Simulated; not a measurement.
# From HSE06 to G0W0: Ta2O5 (Pmmm)

Wanted: the gap of Ta2O5 (Pmmm) with a many-body correction, and the time that it takes.

Program: the unnamed code. Level of theory: HSE06, then G0W0 on it, plane waves, PAW. Results are calculated unless marked as measured.

### Step 1. The starting structure

It takes space group Pmmm (No. 47, orthorhombic). The conventional cell has a = 3.677 Å, b = 3.897 Å, c = 6.217 Å, α = 90.00°, β = 90.00°, γ = 90.00°. Nearest to Ta lie 6 O at 1.95 to 2.15 Å. Nearest to Ta lie 6 O at 1.84 to 2.00 Å. O has 3 Ta at 2.00 to 2.15 Å nearest. Nearest to O lie 2 Ta at 1.95 Å. O has 2 Ta at 1.84 Å nearest. O has 2 Ta at 1.95 Å nearest. Farther neighbours and most contacts between anions are not listed.

Geometry: measured cell, ions relaxed with LDA. The runs that relaxed it are not among those shown. Spin-orbit coupling is left out unless a step names it. The default PAW set here is soft_2. Its files were made with PBE.

### Step 2. The starting point: HSE06

HSE06 mixes in a quarter of exact exchange at short range.

This step: DFT, HSE06, plane waves, PAW.

The input, input.yaml:

```yaml
crystal:
  lattice:
    - [3.677, 0.0, 0.0]
    - [0.0, 3.897, 0.0]
    - [0.0, 0.0, 6.217]
  atoms:
    - { symbol: Ta, position: [0.5, 0.0, 0.5] }
    - { symbol: Ta, position: [0.0, 0.0, 0.0] }
    - { symbol: O, position: [0.0, 0.0, 0.3219194705] }
    - { symbol: O, position: [0.0, 0.0, 0.6780805295] }
    - { symbol: O, position: [0.5, 0.5, 0.5] }
    - { symbol: O, position: [0.5, 0.0, 0.0] }
    - { symbol: O, position: [0.0, 0.5, 0.0] }
kpoints:
  mp_grid: { grid: [4, 4, 2] }
  band_path:
    path:
      - [0.0, 0.0, 0.0]
      - [0.5, 0.0, 0.0]
      - [0.5, 0.5, 0.0]
      - [0.0, 0.5, 0.0]
      - [0.0, 0.0, 0.5]
      - [0.5, 0.0, 0.5]
      - [0.5, 0.5, 0.5]
      - [0.0, 0.5, 0.5]
      - [0.5, 0.5, 0.35]
    npoints: 1
hamiltonian:
  xc: hse06
scf:
  occupations: { method: fixed }
  n_extra_bands: 6
output:
  eigenvalues: true
```

Command:

```bash
> dft run input.yaml --threads 3 --pin off --max-ram 92160MiB --backend cuda --events-out ev --progress --plain --runs-dir out --devices 1 --max-vram 13GiB  # rebuilt from the run's record
```

Numbers of over 12 decimals in the logs are rounded to 6 here.

Output:

```text
scf.n_extra_bands = 6 over 28 filled bands (N_el = 56.0): the run solves 34 bands
GPUs: using 1 of 1 available (devices: 1).
Engine: dft, x86_64-unknown-linux-gnu
Pseudopotentials: kind: paw
Pseudopotential: Ta, paw, valence charge 13, recommended cutoff 420 eV (normal), Ta.paw
Pseudopotential: O, paw, valence charge 6, recommended cutoff 420 eV (normal), O.paw
Functional definition: HSE06
  parameter a = 0.25
  parameter omega = 0.11/bohr
  exchange = pbe_x - a*pbe_x_sr(omega) + a*exact_x_sr(omega)
  correlation = pbe_c
davidson cushion auto → on  (no smearing: the cushion is to keep the highest requested band from converging to the state above it; pin scf.eigensolver.cushion to override)
device memory: the entry about to start is reckoned to put 1.3 GiB on a device that reports 44.2 GiB free (of which the cap on the GPU budget leaves the run 13.0 GiB)
GPU FFT provider: cuFFT
GPU libraries: cuBLAS 13.8.2, cuFFT 12.4.0, cuSOLVER 12.3.4
Crystal: 7 atoms, lattice volume = 89.085 Å³
Basis set: ecut = 420 eV, 1749 PW (Γ)
Bands: 34, of which v1, the nominal top of the filled ones, is band 28 counted from 1 (27 counted from 0)
Symmetry: 8 space group operations
Space group: Pmmm (ITA 47), of the structure as read, at distance tolerance 4.5e-5 Å
k-points: 18 of 32
Non-local potential: Ta, projectors of the file, l = 0: 3, l = 1: 2, l = 2: 2, l = 3: 1
Non-local potential: O, projectors of the file, l = 0: 2, l = 1: 2, l = 2: 1
PAW form: soft (Blöchl's): semilocal exchange-correlation on the pseudo side does not see the compensation charge
PAW frozen core: Ta, regenerated for the run's functional, and the local potential with it (the file was generated under x = pbe(κ = 0.804, μ = 0.219515), c = pbe(β = 0.066725))
PAW frozen core: O, regenerated for the run's functional, and the local potential with it (the file was generated under x = pbe(κ = 0.804, μ = 0.219515), c = pbe(β = 0.066725))
PAW one-centre angular grid: Ta, 590 points (default); XC on 64 Gauss nodes
PAW one-centre angular grid: O, 110 points (default); XC on 96 Gauss nodes
Initial density: superposition of atomic densities (neutral atoms: chi_scale 0, normalization atom), corrected by the library's trained network
Initial wavefunctions: pseudopotential atomic-orbital guess
GPU buffer pool allocated for 30375 grid points (all kernels)
GPU transforms: local potential and band sums: pruned to the plane-wave sphere, on 25×27×45
Functional: x = pbe(κ = 0.804, μ = 0.219515), c = pbe(β = 0.066725), warm-up for x = pbe(κ = 0.804, μ = 0.219515) + 0.25 (exact − pbe) at short range (hse, ω = 0.207870 Å⁻¹), c = pbe(β = 0.066725); HSE06 as pw.x's `hse` composes it (authors' and Libxc's form: `xc: wpbeh`)
SCF iter   1: F=—  HF=-22706.710473 eV  |F-HF|=—  |Δ(HF+E_count)|=         —  Δρ=1.20e-2  dr2=1.68e-1  ethr=1.77e-3  ⟨swp⟩=5.9  Hψ=2743  notcnv=0
preconditioner: auto → none  [insulator: Δε(μ)=0.741 eV  Ē_g=10.625 eV  n_scr=20 (ndim 8)  ℏωp=24.9 eV  f_vac=0.093]
SCF iter   2: F=—  HF=-22706.704448 eV  |F-HF|=—  |Δ(HF+E_count)|=   6.02e-3  Δρ=1.29e-2  dr2=1.41e-1  ethr=3.00e-4  ⟨swp⟩=4.0  Hψ=1789  notcnv=0  defer=1
iter 3 solved again at ethr=6.23e-6 eV; its pass at ethr=2.52e-4 eV (dr2=3.49e-3 eV) is discarded
SCF iter   3: F=—  HF=-22706.674132 eV  |F-HF|=—  |Δ(HF+E_count)|=   3.03e-2  Δρ=2.52e-3  dr2=3.54e-3  ethr=6.23e-6  ⟨swp⟩=3.6  Hψ=3021  notcnv=0
SCF iter   4: F=—  HF=-22706.674665 eV  |F-HF|=—  |Δ(HF+E_count)|=   5.34e-4  Δρ=1.27e-3  dr2=1.21e-3  ethr=6.23e-6  ⟨swp⟩=3.0  Hψ=1522  notcnv=0
SCF iter   5: F=—  HF=-22706.674466 eV  |F-HF|=—  |Δ(HF+E_count)|=   1.99e-4  Δρ=3.45e-4  dr2=5.01e-5  ethr=2.16e-6  ⟨swp⟩=3.3  Hψ=1488  notcnv=0
SCF iter   6: F=—  HF=-22706.674492 eV  |F-HF|=—  |Δ(HF+E_count)|=   2.55e-5  Δρ=1.45e-4  dr2=2.06e-5  ethr=8.94e-8  ⟨swp⟩=3.1  Hψ=1648  notcnv=0
SCF iter   7: F=-22706.674489 eV  HF=-22706.674489 eV  |F-HF|=3.36e-8  |Δ(HF+E_count)|=   2.82e-6  Δρ=5.45e-5  dr2=1.63e-6  ethr=3.68e-8  ⟨swp⟩=3.0  Hψ=1437  notcnv=0
SCF 1 stopped early in 7 iterations: F = -22706.674489 eV  dr2 = 1.63e-6
  greatest PAW one-centre occupation: 0.998 electrons in one spin orbital (limit 2), on the Ta atom at site 1 (counted from 0), in its partial waves of l = 0
device memory: the entry about to start is reckoned to put 1.8 GiB on a device that reports 44.1 GiB free (of which the cap on the GPU budget leaves the run 13.0 GiB)
GPU FFT provider: cuFFT
GPU libraries: cuBLAS 13.8.2, cuFFT 12.4.0, cuSOLVER 12.3.4
Initial density: handed on by an earlier stage of this run
Initial wavefunctions: those handed on with the density
GPU buffer pool allocated for 30375 grid points (all kernels)
GPU transforms: local potential and band sums: pruned to the plane-wave sphere, on 25×27×45
Functional: x = pbe(κ = 0.804, μ = 0.219515) + 0.25 (exact − pbe) at short range (hse, ω = 0.207870 Å⁻¹), c = pbe(β = 0.066725); HSE06 as pw.x's `hse` composes it (authors' and Libxc's form: `xc: wpbeh`)
Exchange kernel: α = 0.2500, screened, ω = 0.2079 Å⁻¹, Wigner–Seitz truncation, v(0) = 1015.3749 eV·Å³, q-mesh 4×4×2, nearest image of the exchange supercell L = 12.43 Å, pair-density grid 18×24×30, without the augmentation charges, whose exchange is taken in its separable form by FFT convolution over the k-point mesh (sized by the pseudopotential files, 25×27×45 at the most), smooth part of the exact exchange by density-matrix convolution in up to 1.74 GiB of GPU memory as planned if the GPU has room (build and FFT work areas not counted)
Frozen-core exchange: fock
SCF iter   1: F=—  HF=-22706.905623 eV  |F-HF|=—  |Δ(HF+E_count)|=         —  Δρ=1.50e-2  dr2=3.41e-1  ethr=2.90e-8  ⟨swp⟩=8.3  Hψ=4077  notcnv=0
preconditioner: auto → none  [insulator: Δε(μ)=2.054 eV  Ē_g=12.801 eV  n_scr=20 (ndim 8)  ℏωp=24.9 eV  f_vac=0.094]
SCF iter   2: F=—  HF=-22706.825423 eV  |F-HF|=—  |Δ(HF+E_count)|=   8.02e-2  Δρ=1.28e-2  dr2=1.28e-1  ethr=2.90e-8  ⟨swp⟩=7.7  Hψ=3828  notcnv=0
SCF iter   3: F=—  HF=-22706.798743 eV  |F-HF|=—  |Δ(HF+E_count)|=   2.67e-2  Δρ=2.99e-3  dr2=9.52e-3  ethr=2.90e-8  ⟨swp⟩=6.9  Hψ=3287  notcnv=0
SCF iter   4: F=—  HF=-22706.827503 eV  |F-HF|=—  |Δ(HF+E_count)|=   2.88e-2  Δρ=2.37e-3  dr2=6.05e-3  ethr=2.90e-8  ⟨swp⟩=5.5  Hψ=2929  notcnv=0
SCF iter   5: F=—  HF=-22706.825746 eV  |F-HF|=—  |Δ(HF+E_count)|=   1.76e-3  Δρ=6.10e-4  dr2=2.29e-4  ethr=2.90e-8  ⟨swp⟩=5.7  Hψ=2799  notcnv=0
SCF iter   6: F=—  HF=-22706.826087 eV  |F-HF|=—  |Δ(HF+E_count)|=   3.41e-4  Δρ=4.45e-4  dr2=1.16e-4  ethr=2.90e-8  ⟨swp⟩=4.8  Hψ=2243  notcnv=0
SCF iter   7: F=-22706.826057 eV  HF=-22706.826058 eV  |F-HF|=1.56e-6  |Δ(HF+E_count)|=   2.88e-5  Δρ=8.54e-5  dr2=5.87e-6  ethr=2.90e-8  ⟨swp⟩=3.9  Hψ=1896  notcnv=0
SCF 2 stopped early in 7 iterations: F = -22706.826057 eV  dr2 = 5.87e-6
  greatest PAW one-centre occupation: 0.998 electrons in one spin orbital (limit 2), on the Ta atom at site 1 (counted from 0), in its partial waves of l = 1
hybrid outer 1: dexx = +3.300e-2 eV, tail = 5.55e-5 eV
GPU FFT provider: cuFFT
GPU libraries: cuBLAS 13.8.2, cuFFT 12.4.0, cuSOLVER 12.3.4
GPU buffer pool allocated for 30375 grid points (all kernels)
GPU transforms: local potential and band sums: pruned to the plane-wave sphere, on 25×27×45
Exchange kernel: α = 0.2500, screened, ω = 0.2079 Å⁻¹, Wigner–Seitz truncation, v(0) = 1015.3749 eV·Å³, q-mesh 4×4×2, nearest image of the exchange supercell L = 12.43 Å, pair-density grid 18×24×30, without the augmentation charges, whose exchange is taken in its separable form by FFT convolution over the k-point mesh (sized by the pseudopotential files, 25×27×45 at the most), smooth part of the exact exchange by density-matrix convolution in up to 1.74 GiB of GPU memory as planned if the GPU has room (build and FFT work areas not counted)
Frozen-core exchange: fock
SCF iter   1: F=—  HF=-22706.825438 eV  |F-HF|=—  |Δ(HF+E_count)|=         —  Δρ=9.89e-5  dr2=8.53e-6  ethr=4.95e-7  ⟨swp⟩=3.3  Hψ=1418  notcnv=0
preconditioner: auto → none  [insulator: Δε(μ)=1.476 eV  Ē_g=12.481 eV  n_scr=20 (ndim 8)  ℏωp=24.9 eV  f_vac=0.096]
iter 2 solved again at ethr=1.24e-9 eV; its pass at ethr=1.42e-8 eV (dr2=6.97e-7 eV) is discarded
SCF iter   2: F=—  HF=-22706.825436 eV  |F-HF|=—  |Δ(HF+E_count)|=   1.43e-6  Δρ=4.11e-5  dr2=8.54e-7  ethr=1.24e-9  ⟨swp⟩=2.2  Hψ=3042  notcnv=0
SCF iter   3: F=—  HF=-22706.825437 eV  |F-HF|=—  |Δ(HF+E_count)|=   9.15e-7  Δρ=2.27e-5  dr2=2.38e-7  ethr=1.24e-9  ⟨swp⟩=4.3  Hψ=1666  notcnv=0  defer=2
SCF iter   4: F=-22706.825437 eV  HF=-22706.825437 eV  |F-HF|=1.20e-8  |Δ(HF+E_count)|=   6.54e-8  Δρ=6.32e-6  dr2=2.44e-8  ethr=3.90e-10  ⟨swp⟩=3.0  Hψ=1439  notcnv=0
SCF 3 converged in 4 iterations: F = -22706.825437 eV  dr2 = 2.44e-8
hybrid outer 2: dexx = +1.195e-6 eV, tail = 6.74e-8 eV, Δε = 2.74e-3 eV (about 1.11e-4 eV left of the loop's levels)
the search or the solves at the SCF's close seem to have found levels that the self-consistency loop had missed (the run counts 2). By its estimate they hold under 1e-12 electrons; where the run keeps them, the occupations were computed again with them
device memory: the entry about to start is reckoned to put 0.5 GiB on a device that reports 43.9 GiB free (of which the cap on the GPU budget leaves the run 13.0 GiB)
NSCF: frozen V_eff on 9 k-points
hybrid SCF converged: 2 outer / 11 inner (+7 warm-up), last move |dexx| = 1.20e-6 eV, tail = 6.74e-8 eV
Stability not checked: this state was not tested for a lower state beside it, because the functional holds exact exchange (a hybrid, or Hartree-Fock), whose exchange loop this test does not read (fock_operator; see scf.lower_state_search)
Free energy (F): -22706.825437 eV
Frozen-core exchange: fock
Harris-Foulkes:  -22706.825437 eV  (|F-HF|=1.20e-8)
Internal energy: -22706.825437 eV  (E = F + TS)
E sigma→0 (E₀):  -22706.825437 eV
Fermi energy:    8.212371 eV
--- Per-component energies (eV) ---
  E_band       = -589.664273
  E_kinetic    = 1603.120453
  E_local      = -3721.298621  (includes V_loc(G=0)·N_el)
  E_nonlocal   = 265.935395
  E_hartree    = 1328.139669
  E_xc         = -641.497838
  E_vxc        = -694.630559  (∫ρ·V_xc dr)
  E_exx        = -169.084412  (= α·E_x^exact, valence–valence)
  E_paw        = -17575.865630  (= ΣΔE_a)
  E_vpaw       = -360.912754  (= ΣTr[D̂ρ^β])
  E_aug_tail   = 0.012545  (compensation charges beyond the density's cutoff)
  E_ewald      = -3789.447729
  E_core_change = -6.839271  (= ΣΔE_core)
  E_smearing   = -0.000000  (= −TS)
  E_closure    = -0.000000  (closes the sum)
  Σ components = -22706.825437   (vs F -22706.825437, Δ=0.00e0)
--- Band table (eV; the first three rows and the last of 18) ---
  k-point 0: bands = [... 24 lower, 6.6398, 7.3116, 7.3842, 7.5263, 10.0341, 10.3034, 10.7042, 11.8789, ... 2 higher]
  k-point 1: bands = [... 24 lower, 5.8859, 6.9722, 7.2929, 7.5215, 10.3222, 10.9440, 10.9632, 11.9897, ... 2 higher]
  k-point 2: bands = [... 24 lower, 5.9258, 6.6166, 6.8389, 7.2436, 10.1996, 11.9104, 11.9631, 12.1271, ... 2 higher]
  k-point 17: bands = [... 24 lower, 4.9171, 5.5254, 7.2729, 8.2124, 10.6284, 12.7952, 13.1391, 14.0226, ... 2 higher]
```

Elapsed: 26 s, on 1 × NVIDIA H100 80GB HBM3 (shared by 6 runs) with 3 threads of AMD EPYC 7R13 (Zen 3), shared host; peak memory 1.2 GiB; 42 s of CPU time.

In the SCF lines HF is the Harris–Foulkes energy and dr2 the Hartree energy of the density residual, in eV; the loop may stop once dr2 is under the threshold and the program's other checks hold. Hψ counts applications of the Hamiltonian.

Numbers from this step:

```yaml
gap: 1.476 eV
valence_top_at: R
conduction_bottom_at: X
least_direct_gap: 1.823 eV
exact_exchange_fraction: 0.25
```

Over mesh and listed points the gap is 1.476 eV, from k = (0.500, 0.500, 0.500) to k = (0.500, 0.000, 0.000). The least direct gap found is 1.823 eV, at k = (0.500, 0.500, 0.000).

(Continued in part 2 of 2.)

[Paths, hosts, dates, memory and timing lines, banners, echoed tables and standing remarks are left out of the program output.]

[Logs are printed without paths, hosts, clocks, repeated set-up lines and the standing remarks that a program may print on its own settings, such as how far it seeks lower states.]

[Runs of the session that timed out or met a known fault of the program may be left out.]

[Cells called generated may have been cut or substituted from an entry of the Crystallography Open Database or the Materials Project.]

[Hosts, paths, dates, database ids (printed as entryN), source tags and the programs' standing remarks are cut or masked in the printed files.]

[Where an RPA ε∞ is given, it is that of the G0W0 mesh and is not shown converged in it. Names of k-points follow the symmetry that the program found, which can be lower than the space group named. Band edges on a path are those of the sampled points; other points can move an edge, and change direct to indirect where valleys lie close.]

[Hybrid gaps are those of their k-mesh and are not shown converged in it.]
